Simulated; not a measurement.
# La5Zn2Sn: valence-band photoemission, part 2 of 3

Aim: the valence spectrum of La5Zn2Sn from He I to hard X-rays, and which orbitals make each feature. Spin–orbit coupling is left out of the bands unless a step names it.

DFT, PBE, plane-wave PAW, default files, scalar-relativistic (the session's first sound run).

So far. Step 2 (The base run): At the Fermi level the DOS is 28.00 states/eV a cell, and on the broadened curves La 5d holds 74 % of the total there.

### Step 3. With a Hubbard U

This step: DFT, PBE+U, plane-wave PAW, default files, scalar-relativistic.

Semilocal functionals spread d and f electrons too much; a Hubbard U localises them.

input.yaml

```yaml
crystal:
  lattice:
    - [-4.16385, 4.16385, 7.167]
    - [4.16385, -4.16385, 7.167]
    - [4.16385, 4.16385, -7.167]
  atoms:
    - { symbol: La, position: [0.5, 0.5, 0.0] }
    - { symbol: La, position: [0.0, 0.0, 0.0] }
    - { symbol: La, position: [0.01832, 0.51832, 0.8337] }
    - { symbol: La, position: [0.51832, 0.68462, 0.5] }
    - { symbol: La, position: [0.68462, 0.18462, 0.1663] }
    - { symbol: La, position: [0.18462, 0.01832, 0.5] }
    - { symbol: La, position: [0.48168, 0.31538, 0.5] }
    - { symbol: La, position: [0.98168, 0.48168, 0.1663] }
    - { symbol: La, position: [0.81538, 0.98168, 0.5] }
    - { symbol: La, position: [0.31538, 0.81538, 0.8337] }
    - { symbol: Sn, position: [0.75, 0.75, 0.0] }
    - { symbol: Sn, position: [0.25, 0.25, 0.0] }
    - { symbol: Zn, position: [0.87617, 0.62383, 0.5] }
    - { symbol: Zn, position: [0.37617, 0.87617, 0.25234] }
    - { symbol: Zn, position: [0.12383, 0.37617, 0.5] }
    - { symbol: Zn, position: [0.62383, 0.12383, 0.74766] }
kpoints:
  mp_grid: { grid: [6, 6, 6] }
  band_path:
    path:
      - [[0.0, 0.0, 0.0], [0.0, 0.0, 0.5], [0.25, 0.25, 0.25], [0.0, 0.5, 0.0], [0.0, 0.0, 0.0], [0.5, 0.5, -0.5], [0.334383, 0.665617, -0.334383]]
      - [[-0.334383, 0.334383, 0.334383], [0.0, 0.0, 0.0]]
      - [[0.0, 0.0, 0.5], [-0.168766, 0.168766, 0.5]]
      - [[0.5, 0.5, -0.168766], [0.5, 0.5, -0.5]]
    npoints: 6
scf:
  occupations: { method: fermi_dirac, width: 0.05 }
  n_extra_bands: 36
hamiltonian:
  xc: pbe
  pseudopotentials: { kind: paw }
  hubbard: [{ species: La, l: f, u_eff: 6 }]
output:
  forces: true
  stress: true
  dos:
    projected: true
    de: 0.05
    e_range: [-28, 12]
    nscf_kmesh: { grid: [10, 10, 10] }
  fatbands: true
```

Command:

```sh
$ dft run input.yaml --threads 4 --pin off --max-ram 8192MiB --backend cpu --events-out ev --progress --plain --runs-dir out
```

Numbers of over 12 decimals in the logs are rounded to 6 here.

The log of the run:

```text
[...]
Sn: projections on atomic orbitals take those of the free atom [Kr] 4d10 5s2 5p2, of charge +0.00 (hamiltonian.pseudopotentials.projection_atoms); the dataset's partial waves leave at most 5.0e-6 of an orbital's norm unspanned inside its sphere
Zn: projections on atomic orbitals take those of the free atom [Ar] 3d10 4s2, of charge +0.00 (hamiltonian.pseudopotentials.projection_atoms); the dataset's partial waves leave at most 6.8e-7 of an orbital's norm unspanned inside its sphere
[...]
Crystal: 16 atoms, lattice volume = 497.036 Å³
Basis set: ecut = 420 eV, 9691 PW (Γ), exchange–correlation on 128×128×128 points (8 copies of the dense FFT grid, shifted against one another)
Bands: 129, of which v1, the nominal top of the filled ones, is band 93 counted from 1 (92 counted from 0)
Symmetry: 16 space group operations
[...]
k-points: 30 of 216
[...]
SCF iter   1: F=—  HF=-87836.425715 eV  |F-HF|=—  |Δ(HF+E_count)|=         —  Δρ=6.94e-2  dr2=2.87e1  ethr=3.10e-3  ⟨swp⟩=8.7  Hψ=19211  notcnv=0  defer=148
[...]
SCF iter  10: F=-87829.109718 eV  HF=-87829.109718 eV  |F-HF|=3.60e-8  |Δ(HF+E_count)|=   1.89e-8  Δρ=2.95e-6  dr2=5.28e-8  ethr=5.38e-11  ⟨swp⟩=20.6  Hψ=24372  notcnv=0
SCF 1 converged in 10 iterations: F = -87829.109718 eV  dr2 = 5.28e-8
[...]
NSCF: frozen V_eff on 58 k-points
[...]
SCF converged after 10 iterations
Free energy (F): -87829.109718 eV
[...]
Internal energy: -87828.887734 eV  (E = F + TS)
E sigma→0 (E₀):  -87828.998726 eV
Entropy (-TS):   -0.221984 eV (-13.874 meV/atom)
Fermi energy:    10.680031 eV
[...]
--- Forces (eV/Å), atoms counted from 1 ---
  atom   1  La    -0.00000000    -0.00000000     0.00000000
  atom   2  La    -0.00000000     0.00000000    -0.00000000
  atom   3  La    -0.08759611    -0.08759611    -0.01183957
  atom   4  La     0.08759611    -0.08759611    -0.01183957
  atom   5  La     0.08759611     0.08759611    -0.01183957
  atom   6  La    -0.08759611     0.08759611    -0.01183957
  atom   7  La    -0.08759611     0.08759611     0.01183957
  atom   8  La     0.08759611     0.08759611     0.01183957
  atom   9  La     0.08759611    -0.08759611     0.01183957
  atom  10  La    -0.08759611    -0.08759611     0.01183957
  atom  11  Sn     0.00000000     0.00000000     0.00000000
  atom  12  Sn     0.00000000    -0.00000000     0.00000000
  atom  13  Zn    -0.04793674     0.04793674     0.00000000
  atom  14  Zn     0.04793674     0.04793674     0.00000000
  atom  15  Zn     0.04793674    -0.04793674     0.00000000
  atom  16  Zn    -0.04793674    -0.04793674     0.00000000
  max |Σ_I F_I| component: 4.16e-17 eV/Å
--- Stress (GPa, compression-positive) ---
        0.841237      -0.000000      -0.000000
       -0.000000       0.841237       0.000000
        0.000000       0.000000       0.663430
  P = ⅓ Tr σ = 0.7820 GPa (7.820 kbar)
--- Band table (eV; the first three rows and the last of 30) ---
  k-point 0: bands = [... 89 lower, 10.3089, 10.5005, 10.5005, 10.5653, 10.5686, 10.8146, 10.8146, 10.8376, ... 32 higher]
  k-point 1: bands = [... 89 lower, 10.3769, 10.3843, 10.5641, 10.5998, 10.6337, 10.7325, 10.7589, 10.8504, ... 32 higher]
  k-point 2: bands = [... 89 lower, 10.3416, 10.4327, 10.6750, 10.7513, 10.7591, 10.8747, 10.8930, 10.9742, ... 32 higher]
  k-point 29: bands = [... 89 lower, 10.4503, 10.4653, 10.6644, 10.6644, 10.6921, 10.6921, 10.9417, 11.1547, ... 32 higher]
Occupation matrices written to <dir>
```

Wall time 11 min (4 threads of Arm Neoverse N1, shared host); peak memory 7.7 GiB; 42 min of CPU time.

This step gave:

- free energy: -87829.1097 eV
- energy at zero smearing: -87828.9987 eV
- smearing term TS: 0.2220 eV
- Fermi energy: 10.68 eV
- pressure: 0.7820 GPa
- share of occupied states in no projected shell: 0.0075 of the occupied states in the window
- DOS at the Fermi level: 29.23 states/eV/cell

The electronic bands at the labelled points (eV, zero at the Fermi level; # counts the bands kept):

```csv
point,#40,#41,#42,#43,#44,#45,#46,#47
Γ,-0.37,-0.18,-0.18,-0.11,-0.11,0.14,0.14,0.16
halfway,-0.32,-0.16,-0.07,-0.04,0.01,0.10,0.14,0.16
X,-0.26,-0.18,-0.02,0.07,0.07,0.11,0.31,0.35
halfway,-0.35,-0.23,0.04,0.04,0.10,0.12,0.26,0.30
P,-0.34,-0.15,-0.15,0.05,0.05,0.17,0.17,0.23
halfway,-0.29,-0.10,-0.10,-0.01,-0.01,0.16,0.16,0.34
N,-0.39,-0.12,-0.12,-0.05,-0.05,0.24,0.24,0.35
halfway,-0.32,-0.28,-0.11,-0.07,0.01,0.03,0.07,0.20
Γ,-0.37,-0.18,-0.18,-0.11,-0.11,0.14,0.14,0.16
halfway,-0.26,-0.19,-0.15,-0.15,-0.02,-0.02,0.00,0.07
M,-0.23,-0.21,-0.01,-0.01,0.01,0.01,0.26,0.48
halfway,-0.39,-0.19,-0.09,0.00,0.04,0.08,0.29,0.38
S,-0.39,-0.14,-0.04,-0.02,0.01,0.10,0.15,0.16
jump to S0,-0.39,-0.14,-0.04,-0.02,0.01,0.10,0.15,0.16
halfway,-0.30,-0.18,-0.13,-0.04,0.05,0.09,0.16,0.28
Γ,-0.37,-0.18,-0.18,-0.11,-0.11,0.14,0.14,0.16
jump to X,-0.26,-0.18,-0.02,0.07,0.07,0.11,0.31,0.35
halfway,-0.36,-0.20,-0.12,0.07,0.09,0.26,0.26,0.27
R,-0.40,-0.35,-0.21,0.06,0.06,0.12,0.17,0.19
jump to G,-0.40,-0.35,-0.21,0.06,0.06,0.12,0.17,0.19
halfway,-0.40,-0.24,-0.13,-0.08,0.03,0.07,0.23,0.34
M,-0.23,-0.21,-0.01,-0.01,0.01,0.01,0.26,0.48
```

Of the projections kept (La s, La d, La f, Sn s, Sn p, Zn s, Zn d, not projected), the largest for each band there; the rest of the weight can lie on other orbitals:

```csv
point,#40,#41,#42,#43,#44,#45,#46,#47
Γ,La d 0.89,La d 0.87,La d 0.87,La d 0.59,La d 0.98,La d 0.52,La d 0.52,La d 0.49
X,La d 0.57,La d 0.84,La d 0.64,La d 0.92,La d 0.97,La d 0.91,La d 0.96,La d 0.88
P,La d 0.68,La d 0.84,La d 0.84,La d 0.82,La d 0.82,La d 0.96,La d 0.96,La d 0.84
N,La d 0.81,La d 0.72,La d 0.72,La d 0.68,La d 0.68,La d 0.84,La d 0.84,La d 0.80
Γ,La d 0.89,La d 0.87,La d 0.87,La d 0.59,La d 0.98,La d 0.52,La d 0.52,La d 0.49
M,La d 0.75,La d 0.90,La d 0.96,La d 0.96,La d 0.67,La d 0.67,La d 0.79,La d 0.96
```

The DOS has structure finer than the step of the table below, so its rows give means over 1 eV, whole bins alone (the curve runs from -22.1 to 3.42 eV). Peaks (eV: height): total -20.6: 200, -17.2: 89.9, -16.5: 114, -6.9: 204; La 5d -0.4: 17.9, 0.0: 26.4, 1.0: 14.2, 3.1: 14.8; Zn 3d -6.9: 193; La 6s -4.6: 2.63, -2.3: 3.89, -2.0: 2.73, -1.1: 2.54; Sn 5p -2.3: 3.58, -1.9: 4.72, -1.5: 3.93, -0.9: 2.21.

* holds the states left over by the projection beside any projected weight of its own, shared among the starred shells. DOS against E, zero at the Fermi level; means over each step; 7 of 12 lines; values in states/eV/cell:

```csv
E (eV),total,La 5d,Zn 3d,La 6s,Sn 5p,Zn 4s,La 6p*
-21,17.5,0.0243,0,0.00539,2.0e-4,2.3e-4,0
-20,2.50,0.00348,0,7.7e-4,2.8e-5,3.3e-5,0
-19,0,0,0,0,0,0,0
-18,0,0,0,0,0,0,0
-17,48.2,0.583,0.0256,0.378,0.262,0.148,0
-16,11.8,0.0727,0.00805,0.0188,0.0108,0.00606,0
-15,0,0,0,0,0,0,0
-14,0,0,0,0,0,0,0
-13,0,0,0,0,0,0,0
-12,0,0,0,0,0,0,0
-11,0,0,0,0,0,0,0
-10,0,0,0,0,0,0,0
-9,0,0,0,0,0,0,0
-8,0,0,0,0,0,0,0
-7,43.9,0.950,39.5,0.635,0.00224,0.0498,0.172
-6,0.135,0.0232,0.0124,0.00559,1.4e-5,0,0.00501
-5,3.70,0.788,0.0395,0.837,0.0275,1.79,0.149
-4,2.22,0.807,0.0166,0.358,0.0139,0.942,0.0689
-3,2.56,0.967,0.0145,0.380,0.166,0.937,0.0780
-2,10.3,4.45,0.0227,2.04,3.15,0.172,0.306
-1,12.8,8.45,0.0389,1.59,1.71,0.124,0.558
0,23.0,18.6,0.0867,1.30,0.790,0.216,1.22
1,13.8,10.8,0.0417,0.607,0.391,0.233,0.966
2,11.3,8.85,0.0331,0.297,0.227,0.0751,0.558
```

Maxima picked by a test of local sharpness, so broad peaks and shoulders can be missing; peaks within 0.45 eV of a curve's cut are left out. Valence peaks, by row, the first 40 of 45 rows:

```csv
photon energy (eV),binding energy (eV),height (% of the maximum within 13 eV),main shell,its share (%)
21.2,6.85,100,Zn 3d,86.42
21.2,4.6,17.07,La 5d,96.9
21.2,3.5,20.05,La 5d,98.13
21.2,2.25,27.05,La 5d,87.52
21.2,1.9,38.06,La 5d,88.1
21.2,1.5,31.53,La 5d,88.47
21.2,1.2,46.69,La 5d,95.74
21.2,0.85,58.47,La 5d,96.04
21.2,0.55,77.67,La 5d,97.87
21.2,0.35,87.55,La 5d,98.5
100,20.55,19.45,Sn 4d,99.89
100,16.5,4.571,La 5p,98.13
100,6.85,100,Zn 3d,99.73
1487,20.55,246.3,Sn 4d,99.9
1487,17.15,66.06,La 5p,98.56
1487,16.5,90.65,La 5p,99.47
1487,6.85,100,Zn 3d,96.83
1487,1.2,4.221,La 5d,80.14
1487,0.35,7.242,La 5d,90.11
5415,20.55,512.6,Sn 4d,99.69
5415,17.15,491.5,La 5p,99.15
5415,16.5,676.3,La 5p,99.78
5415,6.85,100,Zn 3d,77.11
5415,4.6,17.54,Zn 4s,65.13
5415,3.5,13.18,Zn 4s,56.73
5415,2.25,13.39,La 5d,36.82
5415,1.9,16.72,La 5d,41.76
5415,1.5,12.81,La 5d,45.34
5415,1.2,15.08,La 5d,61.74
5415,0.85,16.93,La 5d,69.07
5415,0.55,20.08,La 5d,78.82
5415,0.35,22.05,La 5d,81.46
9252,20.55,492.9,Sn 4d,99.46
9252,17.15,856.5,La 5p,99.21
9252,16.5,1179,La 5p,99.83
9252,6.85,100,Zn 3d,53.43
9252,4.6,30.89,Zn 4s,70.01
9252,3.5,21.82,Zn 4s,64.83
9252,2.25,21.01,Sn 5p,36.5
9252,1.9,24.82,Sn 5p,42.02
```

Spectra as before, but with a recipe of its own (widths, and in some runs the light), which changes peak heights and what is resolved: Gaussian 0.1 eV, Lorentzian 0.05 eV plus 0 times the binding energy, unpolarised light, analyser at 54.7°, Fermi edge at 77 K; some photon energies differ too.

Side by side:

```csv
quantity,this run,base run,difference
DOS at the Fermi level (states/eV/cell),29.233,28.004,1.23
```

### Step 4. With r²SCAN

This step: DFT, r2SCAN, plane-wave PAW, default files, scalar-relativistic.

The run is repeated with r²SCAN on the same cell, to see how much the levels hang on the functional.

Edit input.yaml of step 3 so:

```diff
@@ -35,5 +35,4 @@
 hamiltonian:
-  xc: pbe
+  xc: r2scan
   pseudopotentials: { kind: paw }
-  hubbard: [{ species: La, l: f, u_eff: 6 }]
 output:
```

The log of the run:

```text
[...]
Crystal: 16 atoms, lattice volume = 497.036 Å³
Basis set: ecut = 500 eV, 12607 PW (Γ), exchange–correlation on 288×288×288 points (64 copies of the dense FFT grid, shifted against one another)
Bands: 129, of which v1, the nominal top of the filled ones, is band 93 counted from 1 (92 counted from 0)
Symmetry: 16 space group operations
[...]
k-points: 30 of 216
[...]
SCF iter   1: F=—  HF=-88033.167315 eV  |F-HF|=—  |Δ(HF+E_count)|=         —  Δρ=1.25e-2  dr2=1.33e0  dr2_τ=3.18e-2  ethr=1.77e-3  ⟨swp⟩=8.5  Hψ=19561  notcnv=0  defer=152
[...]
SCF iter  10: F=-88033.500129 eV  HF=-88033.500129 eV  |F-HF|=2.17e-8  |Δ(HF+E_count)|=   1.14e-7  Δρ=2.85e-6  dr2=7.11e-8  dr2_τ=1.54e-9  ethr=5.38e-11  ⟨swp⟩=19.1  Hψ=25140  notcnv=0
SCF 1 converged in 10 iterations: F = -88033.500129 eV  dr2 = 7.11e-8
[...]
SCF converged after 10 iterations
Free energy (F): -88033.500129 eV
[...]
Internal energy: -88033.323928 eV  (E = F + TS)
E sigma→0 (E₀):  -88033.412028 eV
Entropy (-TS):   -0.176200 eV (-11.013 meV/atom)
Fermi energy:    10.697089 eV
[...]
--- Forces (eV/Å), atoms counted from 1 ---
  atom   1  La    -0.00000000    -0.00000000     0.00000000
  atom   2  La    -0.00000000     0.00000000     0.00000000
  atom   3  La    -0.09951835    -0.09951835     0.03122626
  atom   4  La     0.09951835    -0.09951835     0.03122626
  atom   5  La     0.09951835     0.09951835     0.03122626
  atom   6  La    -0.09951835     0.09951835     0.03122626
  atom   7  La    -0.09951835     0.09951835    -0.03122626
  atom   8  La     0.09951835     0.09951835    -0.03122626
  atom   9  La     0.09951835    -0.09951835    -0.03122626
  atom  10  La    -0.09951835    -0.09951835    -0.03122626
  atom  11  Sn    -0.00000000    -0.00000000     0.00000000
  atom  12  Sn     0.00000000    -0.00000000     0.00000000
  atom  13  Zn    -0.06353698     0.06353698     0.00000000
  atom  14  Zn     0.06353698     0.06353698     0.00000000
  atom  15  Zn     0.06353698    -0.06353698     0.00000000
  atom  16  Zn    -0.06353698    -0.06353698     0.00000000
  max |Σ_I F_I| component: 5.55e-17 eV/Å
--- Stress (GPa, compression-positive) ---
        0.012873       0.000000       0.000000
        0.000000       0.012873       0.000000
        0.000000       0.000000      -0.744768
  P = ⅓ Tr σ = -0.2397 GPa (-2.397 kbar)
--- Band table (eV; the first three rows and the last of 30) ---
  k-point 0: bands = [... 89 lower, 10.3383, 10.4777, 10.4777, 10.6554, 10.7319, 10.7369, 10.7952, 10.7952, ... 32 higher]
  k-point 1: bands = [... 89 lower, 10.3059, 10.3638, 10.5305, 10.5633, 10.7207, 10.7744, 10.7783, 10.9015, ... 32 higher]
  k-point 2: bands = [... 89 lower, 10.3530, 10.4033, 10.7060, 10.8166, 10.8274, 10.8956, 10.8976, 10.9618, ... 32 higher]
  k-point 29: bands = [... 89 lower, 10.4953, 10.5150, 10.5828, 10.5828, 10.7931, 10.8166, 10.8166, 11.2256, ... 32 higher]
```

Run time: 14 min. Hardware: 4 threads; peak memory 5.6 GiB.

Numbers from this step:

| Quantity | Value |
| --- | --- |
| free energy | -88033.5001 eV |
| energy at zero smearing | -88033.4120 eV |
| smearing term TS | 0.1762 eV |
| Fermi energy | 10.70 eV |
| pressure | -0.2397 GPa |
| share of occupied states in no projected shell | 0.0088 of the occupied states in the window |
| DOS at the Fermi level | 21.79 states/eV/cell |

The electronic bands at the labelled points (eV, zero at the Fermi level; # counts the bands kept):

```csv
point,#40,#41,#42,#43,#44,#45,#46,#47
Γ,-0.36,-0.22,-0.22,-0.04,0.04,0.04,0.10,0.10
halfway,-0.35,-0.14,-0.13,-0.06,0.01,0.14,0.15,0.21
X,-0.36,-0.20,-0.04,0.13,0.17,0.21,0.29,0.42
halfway,-0.30,-0.26,0.04,0.08,0.11,0.22,0.24,0.38
P,-0.42,-0.10,-0.10,0.05,0.05,0.21,0.21,0.30
halfway,-0.30,-0.13,-0.13,-0.01,-0.01,0.24,0.24,0.37
N,-0.43,-0.17,-0.17,-0.08,-0.08,0.26,0.26,0.34
halfway,-0.34,-0.29,-0.14,-0.10,-0.01,0.03,0.07,0.27
Γ,-0.36,-0.22,-0.22,-0.04,0.04,0.04,0.10,0.10
halfway,-0.23,-0.20,-0.20,-0.20,-0.08,0.07,0.07,0.18
M,-0.20,-0.18,-0.11,-0.11,0.10,0.12,0.12,0.53
halfway,-0.42,-0.24,-0.11,0.00,0.11,0.16,0.21,0.30
S,-0.47,-0.13,-0.11,-0.09,-0.06,0.12,0.18,0.24
jump to S0,-0.47,-0.13,-0.11,-0.09,-0.06,0.12,0.18,0.24
halfway,-0.29,-0.23,-0.22,-0.12,0.02,0.03,0.10,0.36
Γ,-0.36,-0.22,-0.22,-0.04,0.04,0.04,0.10,0.10
jump to X,-0.36,-0.20,-0.04,0.13,0.17,0.21,0.29,0.42
halfway,-0.46,-0.20,-0.14,0.13,0.18,0.31,0.32,0.33
R,-0.44,-0.41,-0.20,0.06,0.12,0.15,0.32,0.33
jump to G,-0.44,-0.41,-0.20,0.06,0.12,0.15,0.32,0.33
halfway,-0.38,-0.34,-0.20,-0.12,0.11,0.19,0.24,0.41
M,-0.20,-0.18,-0.11,-0.11,0.10,0.12,0.12,0.53
```

Of the projections kept (La s, La d, La f, Sn s, Sn p, Zn s, Zn d, not projected), the largest for each band there; the rest of the weight can lie on other orbitals:

```csv
point,#40,#41,#42,#43,#44,#45,#46,#47
Γ,La d 0.82,La d 0.79,La d 0.79,La d 0.59,La d 0.40,La d 0.97,La d 0.48,La d 0.48
X,La d 0.54,La d 0.79,La d 0.59,La d 0.81,La d 0.86,La d 0.94,La d 0.73,La d 0.90
P,La d 0.61,La d 0.83,La d 0.83,La d 0.75,La d 0.75,La d 0.75,La d 0.75,La d 0.92
N,La d 0.77,La d 0.64,La d 0.64,La d 0.63,La d 0.63,La d 0.81,La d 0.81,La d 0.72
Γ,La d 0.82,La d 0.79,La d 0.79,La d 0.59,La d 0.40,La d 0.97,La d 0.48,La d 0.48
M,La d 0.67,La d 0.86,La d 0.57,La d 0.57,La d 0.71,La d 0.94,La d 0.94,La d 0.86
```

The DOS has structure finer than the step of the table below, so its rows give means over 1 eV, whole bins alone (the curve runs from -22.7 to 1.57 eV). Peaks (eV: height): total -21.2: 200, -17.8: 77.3, -17.0: 95.9, -7.0: 158; Zn 3d -7.0: 150; La 5d -0.6: 15.0, 0.2: 21.8, 0.5: 21.1, 1.1: 13.4; La 6s -4.8: 2.58, -2.3: 3.32, -2.0: 2.55, -1.1: 2.60; Sn 5p -2.3: 3.82, -2.0: 5.57, -1.6: 3.73, -0.9: 1.96.

* holds the states left over by the projection beside any projected weight of its own, shared among the starred shells. Table of DOS by E, zero at the Fermi level; means over each step; 7 of 12 lines; values in states/eV/cell:

```csv
E (eV),total,Zn 3d,La 5d,La 6s,Sn 5p,Zn 4s,La 4f
-22,0,0,0,0,0,0,0
-21,20.0,0,0.0293,0.00653,2.7e-4,2.9e-4,0.00246
-20,0,0,0,0,0,0,0
-19,0,0,0,0,0,0,0
-18,21.4,0.0129,0.309,0.210,0.187,0.123,0.0110
-17,38.6,0.0215,0.350,0.192,0.0940,0.0376,0.0156
-16,0,0,0,0,0,0,0
-15,0,0,0,0,0,0,0
-14,0,0,0,0,0,0,0
-13,0,0,0,0,0,0,0
-12,0,0,0,0,0,0,0
-11,0,0,0,0,0,0,0
-10,0,0,0,0,0,0,0
-9,0,0,0,0,0,0,0
-8,0.0343,0,0.00434,0.0103,0,2.6e-4,2.3e-4
-7,44.0,39.5,0.983,0.618,0.00137,0.0513,0.0575
-6,0,0,0,0,0,0,0
-5,4.00,0.0461,0.859,0.877,0.0241,1.96,0.0213
-4,3.31,0.0244,1.26,0.457,0.0221,1.39,0.0419
-3,1.92,0.00700,0.702,0.388,0.408,0.334,0.0211
-2,10.4,0.0199,4.31,1.74,3.61,0.156,0.177
-1,12.8,0.0363,8.33,1.62,1.32,0.106,0.474
0,21.2,0.0796,15.9,1.23,0.616,0.194,1.52
1,20.3,0.0541,11.8,0.652,0.356,0.202,5.80
```

Maxima picked by a test of local sharpness, so broad peaks and shoulders can be missing; peaks within 0.45 eV of a curve's cut are left out. Valence peaks, by row:

```csv
photon energy (eV),binding energy (eV),height (% of the maximum within 13 eV),main shell,its share (%)
21.2,7.05,44.29,Zn 3d,81.1
21.2,4.85,9.702,La 5d,90.33
21.2,3.65,15.89,La 5d,95.49
21.2,0.45,100,La 5d,97.28
60,21.2,147.9,Sn 4d,99.8
60,17.35,18.03,La 5p,84.63
60,7.05,100,Zn 3d,98.9
60,0.4,7.251,La 5d,48.87
1487,21.2,112.5,Sn 4d,98.19
1487,17.3,129,La 5p,97.81
1487,7.05,100,Zn 3d,94.44
1487,4.9,5.991,Zn 4s,32.13
1487,3.65,5.844,La 5d,44.96
1487,0.45,20.71,La 5d,81.37
5950,21.2,209,Sn 4d,93.23
5950,17.3,910.2,La 5p,99.21
5950,7.05,100,Zn 3d,59.8
5950,4.85,25.29,Zn 4s,56.42
5950,3.65,24.41,Zn 4s,52.67
5950,1.95,45.19,Sn 5p,40.6
5950,0.5,55.46,La 5d,72.37
```

Spectra as before, but with a recipe of its own (widths, and in some runs the light), which changes peak heights and what is resolved: Gaussian 0.6 eV, Lorentzian 0.2 eV plus 0.03 times the binding energy, unpolarised light, analyser at 60°, Fermi edge at 300 K; some photon energies differ too.

Side by side:

```csv
quantity,this run,base run,difference
DOS at the Fermi level (states/eV/cell),21.793,28.004,-6.21
```

(Continued in part 3 of 3.)

[Logs are printed without paths, hosts, clocks, repeated set-up lines and the standing remarks that a program may print on its own settings, such as how far it seeks lower states.]

[Hosts, paths, dates, database ids (printed as entryN), source tags and the programs' standing remarks are cut or masked in the printed files.]

[Maps of the electrostatic potential energy from the program leave out the sawtooth potential of an applied field or a dipole correction, so their vacuum need not be flat; work functions include it.]

[Peak lists hold at most the 14 tallest peaks of each spectrum; further lines can be left out.]
